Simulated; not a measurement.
## Screening in SnF4 (I4/mmm)

How strongly does SnF4 (I4/mmm) screen? Routes: perturbation theory and the RPA step of G0W0.

Main program and level: unnamed code; linear response on PBE, plane waves, PAW.

## (1) Starting point

It takes space group I4/mmm (No. 139, tetragonal). Conventional cell: a = 4.050 Å, b = 4.050 Å, c = 7.930 Å, α = 90.00°, β = 90.00°, γ = 90.00°. Nearest to Sn lie 6 F at 1.88 to 2.02 Å. Nearest to F lie 1 Sn at 1.88 Å. Nearest to F lie 2 Sn at 2.02 Å. Farther neighbours and most contacts between anions are not listed.

The cell and positions come from the Crystallography Open Database and are kept as given unless a step says otherwise. The default PAW set here is soft_2. Its files were made with PBE.

## (2) Response to a homogeneous field

The response to a uniform field gives ε∞, a yardstick for the screening that GW builds on its mesh.

This step: dielectric response by perturbation theory, PBE, plane waves, PAW.

input.yaml

```yaml
crystal:
  lattice:
    - [-2.025, 2.025, 3.965]
    - [2.025, -2.025, 3.965]
    - [2.025, 2.025, -3.965]
  atoms:
    - { symbol: Sn, position: [0.0, 0.0, 0.0] }
    - { symbol: F, position: [0.237, 0.237, 0.0] }
    - { symbol: F, position: [0.763, 0.763, 0.0] }
    - { symbol: F, position: [0.5, 0.0, 0.5] }
    - { symbol: F, position: [0.0, 0.5, 0.5] }
kpoints:
  mp_grid: { grid: [8, 8, 8] }
hamiltonian:
  xc: pbe
scf:
  occupations: { method: fixed }
dielectric: {}
```

Run with:

```bash
$ dft run input.yaml --threads 3 --pin off --max-ram 64512MiB --backend cuda --events-out ev --progress --plain --runs-dir out --devices 1 --max-vram 24GiB  # rebuilt from the run's record
```

Numbers of over 12 decimals in the logs are rounded to 6 here.

What it wrote:

```text
GPUs: using 1 of 1 available (devices: 1).
Engine: dft, x86_64-unknown-linux-gnu
Pseudopotentials: kind: paw
Pseudopotential: Sn, paw, valence charge 14, recommended cutoff 420 eV (normal), Sn.paw
Pseudopotential: F, paw, valence charge 7, recommended cutoff 420 eV (normal), F.paw
Functional definition: PBE
  parameter kappa = 0.804
  parameter beta = 0.066725
  exchange = pbe_x(kappa = kappa, mu = beta*pi^2/3)
  correlation = pbe_c(beta = beta)
device memory: the entry about to start is reckoned to put 2.8 GiB on a device that reports 72.6 GiB free (of which the cap on the GPU budget leaves the run 24.0 GiB)
GPU FFT provider: cuFFT
GPU libraries: cuBLAS 13.8.2, cuFFT 12.4.0, cuSOLVER 12.3.4
Crystal: 5 atoms, lattice volume = 65.036 Å³
Basis set: ecut = 420 eV, 1273 PW (Γ), exchange–correlation on 72×72×72 points (8 copies of the dense FFT grid, shifted against one another)
Bands: 26, of which v1, the nominal top of the filled ones, is band 21 counted from 1 (20 counted from 0)
Symmetry: 16 space group operations
k-points: 150 of 512 (irreducible under 2 space group operations, time reversal used)
Non-local potential: Sn, projectors of the file, l = 0: 2, l = 1: 2, l = 2: 2, l = 3: 2
Non-local potential: F, projectors of the file, l = 0: 2, l = 1: 2, l = 2: 1
PAW form: soft (Blöchl's): semilocal exchange-correlation on the pseudo side does not see the compensation charge
PAW one-centre angular grid: Sn, 590 points (default); XC on 64 Gauss nodes
PAW one-centre angular grid: F, 110 points (default); XC on 64 Gauss nodes
Initial density: superposition of atomic densities (neutral atoms: chi_scale 0, normalization atom), corrected by the library's trained network
Initial wavefunctions: pseudopotential atomic-orbital guess
GPU buffer pool allocated for 46656 grid points (all kernels)
GPU transforms: local potential and band sums: pruned to the plane-wave sphere, on 36×36×36
Functional: x = pbe(κ = 0.804, μ = 0.219515), c = pbe(β = 0.066725)
SCF iter   1: F=—  HF=-9258.210687 eV  |F-HF|=—  |Δ(HF+E_count)|=         —  Δρ=2.21e-3  dr2=2.95e-3  ethr=1.77e-3  ⟨swp⟩=4.1  Hψ=16917  notcnv=0  defer=429
preconditioner: auto → none  [insulator: Δε(μ)=3.596 eV  Ē_g=20.621 eV  n_scr=14 (ndim 8)  ℏωp=29.8 eV  f_vac=0.107  ε∞_Penn≈3.1]
SCF iter   2: F=—  HF=-9258.211776 eV  |F-HF|=—  |Δ(HF+E_count)|=   1.09e-3  Δρ=2.24e-3  dr2=1.52e-3  ethr=7.02e-6  ⟨swp⟩=3.0  Hψ=8770  notcnv=0  defer=448
SCF iter   3: F=—  HF=-9258.211624 eV  |F-HF|=—  |Δ(HF+E_count)|=   1.52e-4  Δρ=6.86e-4  dr2=1.35e-4  ethr=3.62e-6  ⟨swp⟩=2.0  Hψ=5582  notcnv=0  defer=448
SCF iter   4: F=—  HF=-9258.211779 eV  |F-HF|=—  |Δ(HF+E_count)|=   1.54e-4  Δρ=1.26e-4  dr2=2.92e-6  ethr=3.21e-7  ⟨swp⟩=2.2  Hψ=5757  notcnv=0  defer=432
SCF iter   5: F=—  HF=-9258.211894 eV  |F-HF|=—  |Δ(HF+E_count)|=   1.15e-4  Δρ=3.17e-5  dr2=1.75e-7  ethr=6.96e-9  ⟨swp⟩=2.1  Hψ=6222  notcnv=0  defer=150
SCF iter   6: F=—  HF=-9258.211895 eV  |F-HF|=—  |Δ(HF+E_count)|=   3.32e-7  Δρ=1.32e-5  dr2=6.90e-8  ethr=4.16e-10  ⟨swp⟩=2.0  Hψ=6849  notcnv=0  defer=150
SCF iter   7: F=—  HF=-9258.211895 eV  |F-HF|=—  |Δ(HF+E_count)|=   8.61e-9  Δρ=2.34e-6  dr2=1.73e-9  ethr=1.64e-10  ⟨swp⟩=2.3  Hψ=5977  notcnv=0  defer=150
SCF iter   8: F=-9258.211895 eV  HF=-9258.211895 eV  |F-HF|=8.37e-11  |Δ(HF+E_count)|=  6.44e-10  Δρ=4.24e-7  dr2=4.45e-11  ethr=1.00e-12  ⟨swp⟩=7.3  Hψ=17972  notcnv=0
SCF 1 converged in 8 iterations: F = -9258.211895 eV  dr2 = 4.45e-11
  greatest PAW one-centre occupation: 0.996 electrons in one spin orbital (limit 2), on the Sn atom at site 0 (counted from 0), in its partial waves of l = 2
the response reads at least the filled bands of the reference SCF and the lowest empty band at each k-point, and that SCF's band table does not vouch for those bands. The notice of the band table in this run's record says why
device memory: the entry about to start is reckoned to put 0.5 GiB on a device that reports 71.5 GiB free (of which the cap on the GPU budget leaves the run 23.9 GiB)
NSCF: frozen V_eff on 1 k-points
device memory: the entry about to start is reckoned to put 0.5 GiB on a device that reports 71.5 GiB free (of which the cap on the GPU budget leaves the run 23.9 GiB)
NSCF: frozen V_eff on 1 k-points
device memory: the entry about to start is reckoned to put 0.1 GiB (of the 0.2 GiB reckoned in all, the device holds 0.1 GiB already) on a device that reports 71.5 GiB free (of which the cap on the GPU budget leaves the run 23.9 GiB)
device memory: the entry about to start is reckoned to put 1.6 GiB (of the 1.7 GiB reckoned in all, the device holds 0.1 GiB already) on a device that reports 71.5 GiB free (of which the cap on the GPU budget leaves the run 23.9 GiB)
DFPT response loops at Γ: preconditioner auto → none (the input reference at scf.mixing.eps_inf says where Resta's filter doesn't serve); β = 0.50; Broyden in place of MSR1
SCF converged after 8 iterations
Free energy (F): -9258.211895 eV
Harris-Foulkes:  -9258.211895 eV  (|F-HF|=8.37e-11)
Internal energy: -9258.211895 eV  (E = F + TS)
E sigma→0 (E₀):  -9258.211895 eV
Fermi energy:    2.705530 eV
--- Per-component energies (eV) ---
  E_band       = -297.555154
  E_kinetic    = 1015.401224
  E_local      = -3443.589131  (includes V_loc(G=0)·N_el)
  E_nonlocal   = 265.642231
  E_hartree    = 1502.932895
  E_xc         = -696.595124
  E_vxc        = -499.543938  (∫ρ·V_xc dr)
  E_paw        = -4952.770465  (= ΣΔE_a)
  E_vpaw       = -641.339643  (= ΣTr[D̂ρ^β])
  E_aug_tail   = 0.008332  (compensation charges beyond the density's cutoff)
  E_ewald      = -2949.241856
  E_smearing   = -0.000000  (= −TS)
  E_closure    = 0.000000  (closes the sum)
  Σ components = -9258.211895   (vs F -9258.211895, Δ=0.00e0)
--- Band table (eV; the first three rows and the last of 150) ---
  k-point 0: bands = [... 17 lower, 1.5009, 1.5009, 2.4672, 2.4672, 6.2662, 14.5108, 15.5800, 15.5800, ... 1 higher]
  k-point 1: bands = [... 17 lower, 1.6466, 1.6633, 2.1954, 2.4719, 6.7505, 14.5933, 14.9786, 15.6221, ... 1 higher]
  k-point 2: bands = [... 17 lower, 1.6561, 1.8750, 2.0719, 2.4746, 7.9614, 13.6032, 14.2412, 15.3771, ... 1 higher]
  k-point 149: bands = [... 17 lower, 1.6688, 1.6688, 2.5485, 2.5485, 7.4451, 13.2866, 15.4130, 16.0791, ... 1 higher]
--- Dielectric response (ions clamped): 2 representative field directions + reference, on 150 of 512 k-points (Σ response iterations 15) ---
  k mesh reduced under 2 symmetry operations, with k and −k counted as one. Each operation leaves every solved perturbation unchanged. A smaller set is not considered because the run solves the response to a homogeneous field
  ε∞ (high-frequency dielectric tensor):
        2.445353    -0.000000     0.000000
        0.000000     2.445353     0.000000
        0.000000     0.000000     2.444889
  Born effective charges Z* (e; rows j = field, columns β = displacement):
    site 0:
         4.34204    0.00000   -0.00000
         0.00000    4.34204   -0.00000
        -0.00000    0.00000    3.44731
    site 1:
        -0.70798    0.00000   -0.00000
         0.00000   -0.70798   -0.00000
        -0.00000   -0.00000   -1.09398
    site 2:
        -0.70798    0.00000    0.00000
         0.00000   -0.70798   -0.00000
         0.00000    0.00000   -1.09398
    site 3:
        -0.62131    0.00000    0.00000
         0.00000   -2.30477    0.00000
        -0.00000    0.00000   -0.62968
    site 4:
        -2.30477    0.00000    0.00000
         0.00000   -0.62131    0.00000
        -0.00000    0.00000   -0.62968
  Z* charge neutrality: 7.609e-5 e pre-enforcement
  k-mesh period / interband length: 32.4 Å / 1.05 Å = 30.99 at k = (0.0000, 0.0000, 0.0000), direct gap 3.799 eV — 14 or more, which is no proof of convergence
```

Wall time 31 s (1 × NVIDIA H100 80GB HBM3 (shared by 3 runs) with 3 threads of AMD EPYC 7R13 (Zen 3), shared host); peak memory 1.7 GiB; 71 s of CPU time.

Reading the cycles: dr2 is the Hartree energy of the density residual (eV), the measure of convergence; HF is the Harris–Foulkes estimate of the energy, which meets the free energy F at convergence.

One over ε∞ averages 0.41, above the quarter of exact exchange in PBE0, which should therefore fall short.

High-frequency dielectric tensor:

```
2.45 0.00 0.00
0.00 2.45 0.00
0.00 0.00 2.44
```

Born effective charge (e), principal values of the symmetric part by kind of site:

| atom | atoms with these values | low | middle | high | mean |
| --- | --- | --- | --- | --- | --- |
| Sn1 | 1 | 3.45 | 4.34 | 4.34 | 4.04 |
| F2 | 2 | -1.09 | -0.71 | -0.71 | -0.84 |
| F4 | 2 | -2.30 | -0.63 | -0.62 | -1.19 |

In full for Sn1:

```
4.34 0.00 0.00
0.00 4.34 0.00
0.00 0.00 3.45
```

## (3) RPA screening from the G0W0 run

Now the one-shot GW correction: screening in the RPA, then the self-energy of the levels asked for.

This step: G0W0 on PBE, plane waves, PAW.

input.yaml, the sections that differ from step 2:

```yaml
kpoints:
  mp_grid: { grid: [6, 6, 6] }
gw:
  n_empty_bands: 417
  ecut_chi: 200.0
  qp_bands: [v2, c2]
  qp_kpoints: band_edges
  screening: { model: contour_deformation }
# crystal, hamiltonian, scf: as in step 2
# dielectric: removed
```

What it wrote:

```text
GPUs: using 1 of 1 available (devices: 1).
[...]
GPU FFT provider: cuFFT
GPU libraries: cuBLAS 13.8.2, cuFFT 12.4.0, cuSOLVER 12.3.4
Crystal: 5 atoms, lattice volume = 65.036 Å³
Basis set: ecut = 420 eV, 1273 PW (Γ)
Bands: 26, of which v1, the nominal top of the filled ones, is band 21 counted from 1 (20 counted from 0)
[... 1 set-up line as in the run before ...]
[...]
k-points: 30 of 216
[...]
20    20      2.0524   -31.5971     6.0929   -23.3782  0.7562    -0.1743    -0.0735  root ?
[...]
29    20      2.5484   -32.3274     6.0822   -24.1561  0.7589     0.3724     0.4592  root
    29    21      2.5484   -32.3274     6.0822   -24.1561  0.7589     0.3724     0.4592  root
    29    22      7.4451   -16.8376    -3.3318   -21.7355  0.8314     9.0279     9.0112  root
    29    23     13.2867    -9.1544    -3.7042   -14.2317  0.8485    14.6646    14.6597  root
[key lines of the parts left out:]
SCF converged after 6 iterations
Free energy (F): -9258.211976 eV
Fermi energy:    2.705438 eV
```

Elapsed: 59 s, on 1 × NVIDIA H100 80GB HBM3 (shared by 3 runs) with 3 threads; peak memory 2.6 GiB.

This step gave:

- bands summed: 438
- RPA ε∞ on this mesh (eigenvalues): 2.362, 2.362, 2.362
- plane waves in the screening matrix: 429
- G0W0 gap on the mesh: 6.916 eV
- k of the valence top: 0, 0, -0.5
- k of the conduction bottom: 0, 0, 0
- starting gap on the mesh: 3.561 eV
- least direct G0W0 gap on the computed points: 7.145 eV

The gap on the mesh goes from 3.56 eV to 6.92 eV, a correction of +3.36 eV. Between the two edge states, bare exchange in place of the xc potential would open the gap by 12.47 eV, and correlation takes back 9.11 eV.

Mean over the mesh in bins of 0.25 1/Å. Table of static inverse dielectric function, diagonal by length of q+G:

| length of q+G (Å⁻¹) | static inverse dielectric function, diagonal |
| --- | --- |
| 0.31 | 0.437 |
| 0.54 | 0.463 |
| 0.78 | 0.498 |
| 1.01 | 0.537 |
| 1.26 | 0.584 |
| 1.51 | 0.630 |
| 1.76 | 0.672 |
| 2.01 | 0.712 |
| 2.25 | 0.748 |
| 2.50 | 0.780 |
| 2.75 | 0.810 |
| 3.00 | 0.835 |
| 3.25 | 0.857 |
| 3.50 | 0.875 |
| 3.75 | 0.890 |
| 4.00 | 0.903 |
| 4.25 | 0.915 |
| 4.50 | 0.925 |
| 4.75 | 0.933 |
| 5.00 | 0.941 |
| 5.25 | 0.948 |
| 5.50 | 0.955 |
| 5.75 | 0.961 |
| 6.00 | 0.966 |
| 6.25 | 0.970 |
| 6.50 | 0.974 |
| 6.75 | 0.978 |
| 7.00 | 0.981 |
| 7.18 | 0.983 |

## (4) The values together

Times are wall times on 1 × NVIDIA H100 80GB HBM3 (shared by 3 runs) with 3 threads of AMD EPYC 7R13 (Zen 3), shared host, good to a factor of about two.

| method | mesh | ε∞, low | middle | high | mean | time |
| --- | --- | --- | --- | --- | --- | --- |
| perturbation theory (local fields and xc kernel) | 8×8×8 | 2.44 | 2.45 | 2.45 | 2.45 | 31 s |
| RPA with local fields, on the GW mesh | 6×6×6 | 2.36 | 2.36 | 2.36 | 2.36 | 59 s |

## (5) Results

| Property | Result |
| --- | --- |
| perturbation theory (local fields and xc kernel) | 2.44, 2.45, 2.45 |
| RPA with local fields, on the GW mesh | 2.36, 2.36, 2.36 |

What this shows: Mean Born effective charge: Sn1 4.04, F2 -0.84, F4 -1.19 e. The RPA values on the 6×6×6 mesh average 0.97 times those of perturbation theory (means 2.36 and 2.45). Without the xc kernel RPA should lie a little lower, as the mean does. PBE usually puts the gap too low, which tends to raise ε∞. Ions are clamped, so the lattice part of the static constant is not in these numbers.

[Paths, hosts, dates, memory and timing lines, banners, echoed tables and standing remarks are left out of the program output.]

[Logs are printed without paths, hosts, clocks, repeated set-up lines and the standing remarks that a program may print on its own settings, such as how far it seeks lower states.]

[Runs of the session that timed out or met a known fault of the program may be left out.]

[Cells called generated may have been cut or substituted from an entry of the Crystallography Open Database or the Materials Project.]

[Hosts, paths, dates, database ids (printed as entryN), source tags and the programs' standing remarks are cut or masked in the printed files.]
